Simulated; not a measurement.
# ZnS (F-43m): Pt_Zn, q = 0, part 2 of 2

One charge state (0) of a substitutional impurity in ZnS (F-43m), run in a cell of 54 host atoms with 1 Zn taken out and 1 Pt put in.

Plane-wave PAW DFT, r2SCAN; relaxation and single points of a defect supercell.

So far: Set-up; Relaxation, r2SCAN.

### 3. Single point on the relaxed structure

Level of this step: plane-wave PAW DFT, r2SCAN; single point of a neutral defect supercell on the structure relaxed with r2SCAN; PAW set soft_1.

The relaxed structure is kept and the sampling changed to a 2×2×2 shifted mesh. This run also reports how far each state near the gap is spread.

The sampling is now a 2×2×2 shifted mesh.

q0.point/input.yaml reads:

```yaml
crystal:
  checkpoint: "../q0.relax_smeared.run"
  host: checkpoint
basis:
  ecutwfc: 500
  xc_grid: 2
hamiltonian:
  xc: r2scan
  pseudopotentials: { kind: paw, paw: { folder: soft_1 } }
kpoints:
  mp_grid: { grid: [2, 2, 2], shift: [0.5, 0.5, 0.5] }
scf:
  occupations: { method: fermi_dirac, width: 0.01 }
  max_iter: 60
output:
  forces: true
  eigenvalues: true
  charged_corrections:
    epsilon: 6.09
    static_epsilon: 9.21
    defect_position: [0.666667, 0.333333, 0.666667]
  eigenstates: { localisation: true }
  populations: true
  band_densities: [{ bands: [v1, v1] }, { bands: [c1, c1] }]
  write_density: true
  write_potential: true
  volumetric_format: npy
  elf: true
checkpoint:
  read: "../q0.relax_smeared.run"
  write: "../q0.point.run"
  compress: false
  write_wavefunctions: false
  write_every: 100000
```

On the command line:

```
$ dft run input.yaml --threads 4 --pin off --max-ram 15073MiB --backend cpu --events-out ev --progress --plain --runs-dir out
```

Numbers of over 12 decimals in the logs are rounded to 6 here.

The program printed:

```text
[...]
crystal.checkpoint: the structure is that of <dir>, a `relax` run, at its step 21: its result, under r2scan at a charge of 0 e; 54 atoms read, 0 with a starting moment; crystal.structure_sha256 for this input is
[...]
Crystal: 54 atoms, lattice volume = 1057.178 Å³
Basis set: ecut = 500 eV, 26813 PW (Γ), exchange–correlation on 180×180×180 points (8 copies of the dense FFT grid, shifted against one another)
Bands: 300, of which v1, the nominal top of the filled ones, is band 246 counted from 1 (245 counted from 0)
Symmetry: 1 space group operations
[...]
k-points: 4 of 8 (time reversal used)
[...]
Stability of the state it starts from, as read at its close in the unpolarized treatment: not read negative (Ritz values of 1 − χ₀K, real part plus size of imaginary part, from 1.0 to 1.4, by its mixing steps under no symmetry)
[...]
SCF iter   9: F=-123512.190698 eV  HF=-123512.190698 eV  |F-HF|=2.33e-10  |Δ(HF+E_count)|=   5.69e-8  Δρ=1.58e-6  dr2=2.30e-8  dr2_τ=4.32e-10  ethr=2.03e-11  ⟨swp⟩=20.5  Hψ=11666  notcnv=0
SCF 1 converged in 9 iterations: F = -123512.190698 eV  dr2 = 2.30e-8
[...]
SCF converged after 9 iterations
Free energy (F): -123512.190698 eV
[...]
Internal energy: -123512.190697 eV  (E = F + TS)
E sigma→0 (E₀):  -123512.190698 eV
Entropy (-TS):   -0.000001 eV (-0.000 meV/atom)
Fermi energy:    6.601495 eV
[...]
--- Forces (eV/Å), atoms counted from 1 ---
  atom   1  Zn     0.02363934     0.01856065     0.02730489
  atom   2  S     -0.01460686     0.02778374    -0.01626271
  [... 6 atoms left out ...]
  atom   9  Zn     0.02212041     0.03947574     0.03707841
  [... 12 atoms left out ...]
  atom  22  S      0.07755163     0.06338278    -0.00629737
  [... 1 atom left out ...]
  atom  24  S     -0.00079435     0.01058275    -0.04195405
  atom  25  Zn     0.02221085     0.05404858     0.02185039
  [... 2 atoms left out ...]
  atom  28  S     -0.10932085     0.01264560    -0.06867015
  [... 6 atoms left out ...]
  atom  35  Zn     0.04946218     0.01886110     0.00124010
  [... 4 atoms left out ...]
  atom  40  S     -0.13393979     0.00520353     0.01012623
  [... 2 atoms left out ...]
  atom  43  Zn    -0.00320585     0.00667282     0.01590319
  [... 3 atoms left out ...]
  atom  47  Pt     0.01143784    -0.20322442     0.05146240
  [... 5 atoms left out ...]
  atom  53  Zn     0.04091081     0.05231822     0.03522871
  [... 1 atom left out ...]
  max |Σ_I F_I| component: 5.33e-4 eV/Å
--- Band table (eV) ---
[...]
[... further k-points left out ...]
--- Löwdin populations: 54 sites ---
  site symbol       q [e]
     0     Zn     10.6745
     1      S      7.1239
  [... 6 atoms left out ...]
     8     Zn     10.6878
  [... 12 atoms left out ...]
    21      S      6.8780
  [... 1 atom left out ...]
    23      S      6.7639
    24     Zn     10.6844
  [... 2 atoms left out ...]
    27      S      7.0833
  [... 6 atoms left out ...]
    34     Zn     10.6764
  [... 4 atoms left out ...]
    39      S      6.8527
  [... 2 atoms left out ...]
    42     Zn     10.6841
  [... 3 atoms left out ...]
    46     Pt     17.6472
  [... 5 atoms left out ...]
    52     Zn     10.6765
  [... 1 atom left out ...]
  spilling = 0.010526 (of n_electrons = 492.000000)
--- Band densities, each state counted as filled ---
  window                                       electrons  max residual (eV)  cut levels
  bands: [v1, v1]                               2.000000             2.9e-9           0
  bands: [c1, c1]                               2.000000             1.3e-4           0
```

It took 3.8 min on 4 threads of Arm Neoverse V1, shared host; peak memory 7.2 GiB; 14 min of CPU time.

Under r2SCAN at a 2×2×2 shifted mesh the largest force component on this structure is 0.20 eV/Å, so it isn't at rest in these settings.

States next to the filling edge at the first k-point, on the run's own zero (eigenstates.tsv). The participation number counts the atoms that a state is spread over, of 54; bands count from 0.

```tsv
spin	band	energy (eV)	occupation	participation	largest share on	share
both	240	5.327	2.00	13.2	Pt47	0.23
both	241	5.530	2.00	21.1	Pt47	0.17
both	242	5.574	2.00	33.7	Pt47	0.08
both	243	5.623	2.00	16.9	Pt47	0.19
both	244	6.008	2.00	7.2	Pt47	0.32
both	245	6.478	2.00	4.4	Pt47	0.38
both	246	6.892	0.00	4.6	Pt47	0.41
both	247	8.941	0.00	52.2	Zn45	0.03
both	248	9.644	0.00	48.6	Zn7	0.03
both	249	9.804	0.00	44.9	Zn9	0.05
both	250	9.947	0.00	46.0	Zn43	0.05
```

Under r2SCAN at the first k-point of a 2×2×2 shifted mesh, the highest filled state is spread over 4 of 54 atoms, and the lowest empty one, 0.41 eV above it, is spread over 5 of 54 atoms.

Löwdin populations of the atoms near the centre, and their excess over far atoms of the same element, which can also hold differences between inequivalent host sites (the log counts sites from 0):

```tsv
atom	distance from the centre (Å)	electrons	excess
Pt47	0.61	17.647	-
S24	2.17	6.764	-0.367
S28	2.33	7.083	-0.047
S40	2.49	6.853	-0.278
S22	2.51	6.878	-0.253
Zn25	3.72	10.684	0.009
Zn43	3.73	10.684	0.009
Zn35	3.76	10.676	0.001
```

Smooth density of the highest filled band in the bc plane at fractional x = 0.667, through the centre, with atoms of Zn and Pt within 0.45 Å of it.

Ten steps, logarithmic in the rise over the least value, from '0' (0.00 Å⁻³) to '9' (0.62 Å⁻³), each cell a mean:
```
21001110001100000000000000000001
00000110000000000000000000000000
00000111110000000000000000000000
00001122221000000000000000000000
00112211111000000000000000000000
00123322430000000000000000000000
00013454872100000000000000000000
31002354677741121001342000000013
21000122468973144300133100000001
00000000254663146520100000110000
00000000012110146530221000111000
00000000000000024430222100010000
00000000000000001210122100000000
00000000000000000000011100000000
00000000000000000001110000000000
10000000001100000000343000000000
00000000000100000000033100000000
00000000000000000000000000111000
00000000000000000000000000011000
00000000000000000000000000000000
00000000000000000000000000000000
00000000000000000000000000000000
00000000000000000000000000000001
30001100001000000000000000000013
```
Columns run along b (11.4 Å), rows up along c (11.4 Å). Atoms in or near the plane, at fractional coordinates: Zn at (0.99, 0.00), Zn at (0.00, 0.33), Zn at (0.00, 0.67), Zn at (0.33, 0.99), Zn at (0.34, 0.34), Pt at (0.28, 0.66), Zn at (0.66, 0.00), Zn at (0.67, 0.33), Zn at (0.67, 0.66).

Smooth density of the lowest empty band in the bc plane at fractional x = 0.667, through the centre, with atoms of Zn and Pt within 0.45 Å of it.

Ten steps, logarithmic in the rise over the least value, from '0' (0.00 Å⁻³) to '9' (0.40 Å⁻³), each cell a mean:
```
21000122113310000000000000000001
00000111000100000000000000000000
00002455420000000000000000000000
00001356653100000000000000000000
00000023443210000000000000000000
00000136641100000000000000000000
00000127997200000000000000000001
21001116998410000000110000000012
21001115996420011000011000000001
00000122344442012200000000000000
00001012345543112320000000000000
00011211134443101221000000000000
00001222101222100011000000000000
00000112110001000000000000000000
00000011112100000000000000000000
00000000014410000000010000000000
00000000013310000000011000000000
00000011100000000000000000000000
00000011110000000000000000000000
00000011110000000000000000000000
00000001100000000000000000000000
00000000000000000000000000000000
00001111011000000000000000000001
20011222113200000000000000000002
```
Columns run along b (11.4 Å), rows up along c (11.4 Å). Atoms in or near the plane, at fractional coordinates: Zn at (0.99, 0.00), Zn at (0.00, 0.33), Zn at (0.00, 0.67), Zn at (0.33, 0.99), Zn at (0.34, 0.34), Pt at (0.28, 0.66), Zn at (0.66, 0.00), Zn at (0.67, 0.33), Zn at (0.67, 0.66).

Electrostatic potential energy in the bc plane at fractional x = 0.667, through the centre, with atoms of Zn and Pt within 0.45 Å of it. With pseudopotentials it is smooth inside the atoms' cores, unlike the true potential.

Ten even steps from '_' (-59 eV) to '@' (11 eV), each cell a mean:
```
__..++%%@@@@@@@@%%==____::**@@@@@@@@@@##--____==##@@@@@@@@%%**::
++++**%%@@%%####%%%%**====**%%@@%%##%%%%%%**++**%%@@%%%%##%%%%##
@@@@@@@@@@##++++##%%@@%%%%@@@@@@%%****%%@@@@@@@@@@@@@@%%**##%%@@
@@@@@@@@@@@@##++**%%@@@@@@@@@@@@@@%%##%%@@@@@@@@@@@@@@@@%%%%%%@@
@@@@@@@@@@@@@@%%%%%%@@@@@@@@@@@@@@@@@@@@@@@@@@@@@@@@@@@@@@@@@@@@
%%@@@@@@@@@@%%####%%@@@@@@@@@@@@@@@@@@%%%%@@@@@@@@@@@@@@@@%%####
==##@@@@@@@@##==::--**@@@@@@@@@@@@@@%%++--==##@@@@@@@@@@@@**--::
__::##@@@@@@%%--____..++@@@@@@@@@@@@%%==____::**@@@@@@@@@@##--__
__..++%%@@@@@@**::____--##@@@@@@@@@@@@##--____--##@@@@@@@@@@**::
++++**%%@@@@%%%%##++==++%%@@@@@@%%##%%%%%%++==++##@@@@%%##%%@@%%
@@@@@@@@@@@@%%%%%%@@%%%%@@@@@@@@%%****%%@@@@%%%%@@@@@@%%**##%%@@
@@@@@@@@@@@@@@@@@@@@@@@@@@@@@@@@@@%%##%%@@@@@@@@@@@@@@@@%%##%%@@
@@@@@@@@@@@@@@@@@@@@@@@@@@@@@@@@@@@@@@@@@@@@@@@@@@@@@@@@@@@@@@@@
@@@@@@@@@@@@@@@@%%##%%@@@@@@@@@@@@@@@@%%##%%@@@@@@@@@@@@@@%%%%%%
==##@@@@@@@@@@%%**--::++%%@@@@@@@@@@%%++::--**%%@@@@@@@@@@##==::
__::**@@@@@@@@@@**::____--%%@@@@@@@@%%++..__..++%%@@@@@@@@##--__
__..==%%@@@@@@@@%%++..__::**@@@@@@@@@@%%==..__--##@@@@@@@@@@**::
++==**%%@@%%%%%%%%%%##++++##@@@@%%##%%@@%%**++++##@@@@%%##%%@@%%
@@@@@@@@@@%%##**##%%@@@@@@@@@@@@%%####%%@@@@@@@@@@@@@@%%**##%%@@
@@@@@@@@@@@@%%####%%@@@@@@@@@@@@@@%%%%%%@@@@@@@@@@@@@@@@%%##%%@@
@@@@@@@@@@@@@@@@@@@@@@@@@@@@@@@@@@@@@@@@@@@@@@@@@@@@@@@@@@@@@@@@
@@@@@@@@@@@@@@@@%%%%%%@@@@@@@@@@@@@@@@%%##%%@@@@@@@@@@@@@@%%%%%%
==##@@@@@@@@@@%%**==--**%%@@@@@@@@@@##==::--**@@@@@@@@@@@@**--::
__--##@@@@@@@@@@**..__..==%%@@@@@@@@%%==____..**@@@@@@@@@@##::__
```
Columns run along b (11.4 Å; values clipped at the 3rd and 97th percentile), rows up along c (11.4 Å). Atoms in or near the plane, at fractional coordinates: Zn at (0.99, 0.00), Zn at (0.00, 0.33), Zn at (0.00, 0.67), Zn at (0.33, 0.99), Zn at (0.34, 0.34), Pt at (0.28, 0.66), Zn at (0.66, 0.00), Zn at (0.67, 0.33), Zn at (0.67, 0.66).

### 4. Summary of results

```yaml
charge: 0
total_moment: none, the run has no spin polarisation
energy_over_the_lowest_state_of_this_charge_uncorrected: 0.32 eV
energy_gained_in_the_first_finished_relaxation_of_this_state_as_set_up: 0.80 eV, from the randomly displaced start
largest_displacement_from_the_ideal_sites: 0.61 Å
neighbours_of_pt47: S 2.26, S 2.28, S 2.33, S 2.87, Zn 3.34, Zn 3.34 Å
move_of_pt47_off_its_site: 0.61 Å
highest_filled_state_at_the_first_k_point: spread over 4 of 54 atoms
lowest_empty_state_at_the_first_k_point: 0.41 eV above it, spread over 5 of 54 atoms
```

In words: At charge 0 the cell relaxes by 0.80 eV from its start (a figure that depends in part on that start) in its first finished relaxation; after the last one (r2SCAN) atoms stand up to 0.61 Å from the ideal sites; at the first k-point the highest filled state is spread over 4 of 54 atoms and the lowest empty one lies 0.41 eV above it. place-levels (r2SCAN) holds charge 0 at 2 μB (lowest) and 0 μB (0.32 eV over the lowest), and puts (+1/0) at 0.36 eV and (0/−1) at 1.51 eV above the valence top, with a gap of 2.70 eV. Another run of this charge, with another spin or start, lies 0.32 eV lower under r2SCAN at a 2×2×2 shifted mesh, so this is not the ground state. The energy fell by 0.805 eV from the randomly displaced start; against the sites as typed, Pt47 ends farthest off, by 0.61 Å, once the mean shift is taken out. Pt47 ends 0.61 Å from where it was put, so the defect's name tells the start alone. Fixed occupations did not converge here, and a width of 0.01 eV did. Limits: r2SCAN makes the gap too small and tends to spread out bound carriers; spin–orbit coupling, which can matter with heavy atoms, is left out; force components of up to 0.20 eV/Å remain in a run at the final settings.

[Logs are printed without paths, hosts, clocks, repeated set-up lines and the standing remarks that a program may print on its own settings, such as how far it seeks lower states.]

[Hosts, paths, dates, database ids (printed as entryN), source tags and the programs' standing remarks are cut or masked in the printed files.]

[A defect's name tells the site on which it was built; relaxed atoms can leave that site.]

[For some hosts the program warned that the k-mesh of the response run may be too coarse for force constants and the static dielectric constant; such warnings are not shown here.]
